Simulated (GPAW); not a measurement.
# Near-edge structure at the Se K edge of MgSe (P6_3mc), part 2 of 2

What does one-electron theory with a core hole give for the Se K edge of MgSe (P6_3mc)?

GPAW 26.7.0; X-ray absorption from dipole matrix elements to empty bands, plane-wave PAW LDA.

So far. Step 5 (Spectrum with FCH, Se atom 1): Main maxima below 30 eV (height): 4.4 eV (1.64) and 15.6 eV (1.16).  Step 6 (Spectrum with XCH, Se atom 1): The scaled spectrum changes by 1 % r.m.s. The highest intensity below 24 eV goes from 4.4 eV (1.64) to 4.6 eV (1.64).

## 8. Spectrum with FCH, Se atom 1

A smaller cell brings the holes closer; here they are 4.2 Å apart.

Changed against the first core-hole run: supercell atoms from 12 to 4; the field's mesh follows (3×3×3 to 5×5×3).

xas.py reads:

```python
import numpy as np
from ase import Atoms
from ase.parallel import parprint, paropen
from gpaw import GPAW, PW, FermiDirac, Mixer, MixerDif, setup_paths
from gpaw.test import gen
setup_paths.insert(0, '.')
gen('Se', name='fch1s', xcname='LDA', corehole=(1, 0, 1), write_xml=True)
from gpaw.mpi import world
world.barrier()

atoms = Atoms('Se2Mg2',
    cell=[[4.22146721, 0, 0],
     [2.11073361, 3.65589785, 0],
     [0, 0, 6.81671783]],
    scaled_positions=[[0.66666667, 0.66666667, 0.37668776],
     [0.33333333, 0.33333333, 0.87668776],
     [0.66666667, 0.66666667, 0.99831224],
     [0.33333333, 0.33333333, 0.49831224]],
    pbc=True)
atoms.calc = calc = GPAW(legacy_gpaw=True, mode=PW(430), xc='LDA', setups={0: 'fch1s'},
    kpts={'size': (5, 5, 3), 'gamma': True}, occupations=FermiDirac(0.02),
    charge=0, mixer=Mixer(0.1, 5, 50), maxiter=150,
    convergence={'density': 0.0001}, txt='scf.txt')
energy = atoms.get_potential_energy() + calc.get_reference_energy()
ef = calc.get_fermi_level()
out = dict(energy=energy, fermi=ef, forces=atoms.get_forces().tolist())
parprint(f'all-electron energy {energy:.4f} eV, Fermi level {ef:.4f} eV')
ev = np.array([[calc.get_eigenvalues(k, s) for k in range(len(calc.get_ibz_k_points()))] for s in range(calc.get_number_of_spins())])
out['homo'], out['lumo'], out['counts'] = ev[ev < ef].max(), ev[ev > ef].min(), sorted(set((ev < ef).sum((0, 2)).tolist()))
out['filled'] = (ev[:, 0] < ef).sum(1).tolist()

from ase.units import Ha
from gpaw.xas import dipole_matrix_elements
nb = int(calc.get_number_of_electrons() / 2) + 66
top, nb = nb, nb + 8 + nb // 12
nscf = calc.fixed_density(kpts={'size': (5, 5, 3), 'gamma': True}, nbands=nb,
    convergence={'bands': top, 'eigenstates': 1e-5}, maxiter=60, txt='nscf.txt')
cell = atoms.cell.array
ops = [cell.T @ U.T @ np.linalg.inv(cell.T) for U in nscf.wfs.kd.symmetry.op_scc]
filled = [16]  # bands filled in the ground state, by spin
E = np.arange(-6, 34, 0.1)
fwhm = np.interp(E, [4, 25], [2.33, 3.5])
Y, X, zero, highest = 0, 0, 1e9, 1e9
for spin in range(nscf.get_number_of_spins()):
    wfs = nscf.wfs
    A = dipole_matrix_elements(wfs.setups[0])
    eps = np.zeros((wfs.kd.nibzkpts, nb))
    d = np.zeros((3, A.shape[1], wfs.kd.nibzkpts, nb), complex)
    for kpt in wfs.kpt_u:
        if kpt.s == spin and 0 in kpt.P_ani:
            eps[kpt.k] = kpt.eps_n * Ha
            d[:, :, kpt.k] = (kpt.weight * wfs.nspins / 2) ** 0.5 * np.inner(A, kpt.P_ani[0])
    world.sum(eps)
    world.sum(d)
    T = np.einsum('amkn,bmkn->abkn', d, d.conj()).real
    T = sum(np.einsum('ai,ijkn,bj->abkn', R, T, R) for R in ops) / len(ops)
    empty = np.ones_like(eps, bool) & (np.arange(nb) >= filled[spin])
    zero, highest = min(zero, eps[empty].min()), min(highest, eps[:, top - 1].min())
    lines = [(eps, T, empty)] if spin == 0 else lines + [(eps, T, empty)]
for eps, T, empty in lines:
    f = np.einsum('aakn->akn', T).reshape(3, -1)
    x = eps.ravel() - zero
    w = np.interp(x, E, fwhm) / 2.35482
    g = np.exp(-0.5 * ((E[:, None] - x) / w) ** 2) / (w * (2 * np.pi) ** 0.5)
    Y = Y + (f * empty.ravel()) @ g.T
    X = X + (f * ~empty.ravel()) @ g.T
out.update(E=E.round(2).tolist(), xas=Y.tolist(), xes=X.tolist(), zero=zero, valid=highest - zero, nk=len(eps), nb=nb)
for i in range(0, len(E), 10):
    parprint(f'{E[i]:7.2f}', *(f'{v:10.3e}' for v in Y[:, i]))
import json
with paropen('out.json', 'w') as f:
    json.dump(out, f)
```

Started as:

```
OMP_NUM_THREADS=1 mpirun -n 4 gpaw python xas.py
```

The job ended after 37 s (4 MPI ranks of Arm Neoverse V2, shared host; peak memory 0.27 GiB; 2.5 min of CPU time).

These settings depart from the first run's and aren't meant as converged.

Against the first run the r.m.s. difference is 9 %. The highest intensity below 24 eV goes from 4.4 eV (1.64) to 5.4 eV (1.49).

| E (eV) | first run | this run |
| --- | --- | --- |
| -2.0 | 0.00 | 0.00 |
| -0.5 | 0.02 | 0.03 |
| 1.0 | 0.30 | 0.27 |
| 2.5 | 1.04 | 0.93 |
| 4.0 | 1.60 | 1.37 |
| 5.5 | 1.47 | 1.49 |
| 7.0 | 1.00 | 1.17 |
| 8.5 | 0.78 | 0.75 |
| 10.0 | 0.74 | 0.79 |
| 11.5 | 0.93 | 1.02 |
| 13.0 | 1.01 | 0.97 |
| 14.5 | 1.10 | 1.06 |
| 16.0 | 1.16 | 1.28 |
| 17.5 | 1.02 | 1.12 |
| 19.0 | 0.95 | 0.88 |
| 20.5 | 0.96 | 0.98 |
| 22.0 | 0.96 | 1.07 |
| 23.5 | 0.88 | 0.90 |
| 25.0 | 0.77 | 0.76 |
| 26.5 | 0.68 | 0.69 |
| 28.0 | 0.63 | 0.68 |
| 29.5 | 0.63 | 0.69 |
| 31.0 | 0.68 | 0.70 |

## 9. What the core hole does

Both curves are counted from their own zero, so only the shift of weight within the empty states shows.

| E (eV) | no hole | FCH |
| --- | --- | --- |
| -2.0 | 0.00 | 0.00 |
| -1.0 | 0.01 | 0.01 |
| 0.0 | 0.05 | 0.06 |
| 1.0 | 0.23 | 0.30 |
| 2.0 | 0.60 | 0.77 |
| 3.0 | 1.03 | 1.29 |
| 4.0 | 1.32 | 1.60 |
| 5.0 | 1.50 | 1.59 |
| 6.0 | 1.50 | 1.30 |
| 7.0 | 1.29 | 1.00 |
| 8.0 | 1.05 | 0.83 |
| 9.0 | 0.81 | 0.73 |
| 10.0 | 0.67 | 0.74 |
| 11.0 | 0.82 | 0.86 |
| 12.0 | 1.07 | 0.97 |
| 13.0 | 1.07 | 1.01 |
| 14.0 | 0.96 | 1.06 |
| 15.0 | 0.97 | 1.14 |
| 16.0 | 1.12 | 1.16 |
| 17.0 | 1.23 | 1.08 |
| 18.0 | 1.16 | 0.98 |
| 19.0 | 1.00 | 0.95 |
| 20.0 | 0.91 | 0.96 |
| 21.0 | 0.94 | 0.97 |
| 22.0 | 1.03 | 0.96 |
| 23.0 | 1.09 | 0.91 |
| 24.0 | 1.05 | 0.85 |
| 25.0 | 0.91 | 0.77 |
| 26.0 | 0.74 | 0.71 |
| 27.0 | 0.65 | 0.66 |
| 28.0 | 0.63 | 0.63 |
| 29.0 | 0.65 | 0.63 |
| 30.0 | 0.68 | 0.64 |
| 31.0 | 0.72 | 0.68 |
| 32.0 | 0.72 | 0.72 |

With each curve scaled to its own mean, the area from −2 to 6 eV with the hole is 6.3 against 5.5, and the centre of weight from −1 to 20 eV moves by -0.3 eV (first and strongest maxima below 20 eV: 5.6 eV (1.53), 12.4 eV (1.10) and 17.2 eV (1.23) without the hole, 4.4 eV (1.64) and 15.6 eV (1.16) with it), a small effect on these measures.

## 10. What came out

```yaml
absorber_and_edge: Se K, atom 1 of the ground-state input (counted from 1)
surroundings: 4 Mg at 2.57 Å (tetrahedral, site symmetry 3m)
highest_intensity_below_24_ev: 4.4 eV above the zero, height 1.64
```

**Reading.** The Se K edge of atom 1, with 4 Mg at 2.57 Å (tetrahedral, site symmetry 3m), has its highest intensity of the first 24 eV at 4.4 eV above the zero, 1.6 times the mean level of the first 20 eV (Gaussian full width 2.33 eV up to 4 eV, rising linearly to 3.5 eV at 25 eV). With each curve scaled to its own mean, the area from −2 to 6 eV with the hole is 6.3 against 5.5, and the centre of weight from −1 to 20 eV moves by -0.3 eV (first and strongest maxima below 20 eV: 5.6 eV (1.53), 12.4 eV (1.10) and 17.2 eV (1.23) without the hole, 4.4 eV (1.64) and 15.6 eV (1.16) with it), a small effect on these measures. Changing the core hole to XCH alters the shape by 1 % r.m.s., so the result is insensitive to this choice. A cell with holes 4.2 Å apart changes the curve by 9 % r.m.s. (8 % after the best shift). The script folds with a Gaussian, whereas the core hole's own line is a Lorentzian, so the onset is too steep and the first peak too high. The mesh is coarse (0.35 Å⁻¹ between points), so small maxima may be mesh ripples. Lifetime broadening is put in by hand, and intensities beyond about 20 eV depend on it and on the partial waves. The structure is a computed Materials Project entry and may be a hypothetical form.

[Logs are printed without paths, hosts, clocks, repeated set-up lines and the standing remarks that a program may print on its own settings, such as how far it seeks lower states.]

[Hosts, paths, dates, database ids (printed as entryN), source tags and the programs' standing remarks are cut or masked in the printed files.]

[Lists of maxima count a maximum above −3 eV only where it reaches 4 % of the highest in the window and stands out from its surroundings by 2 % of it (1.5 % where it reaches 55 %); shoulders and weaker maxima are passed over, and of the rest the first, up to two pre-edge ones and the few strongest are named.]
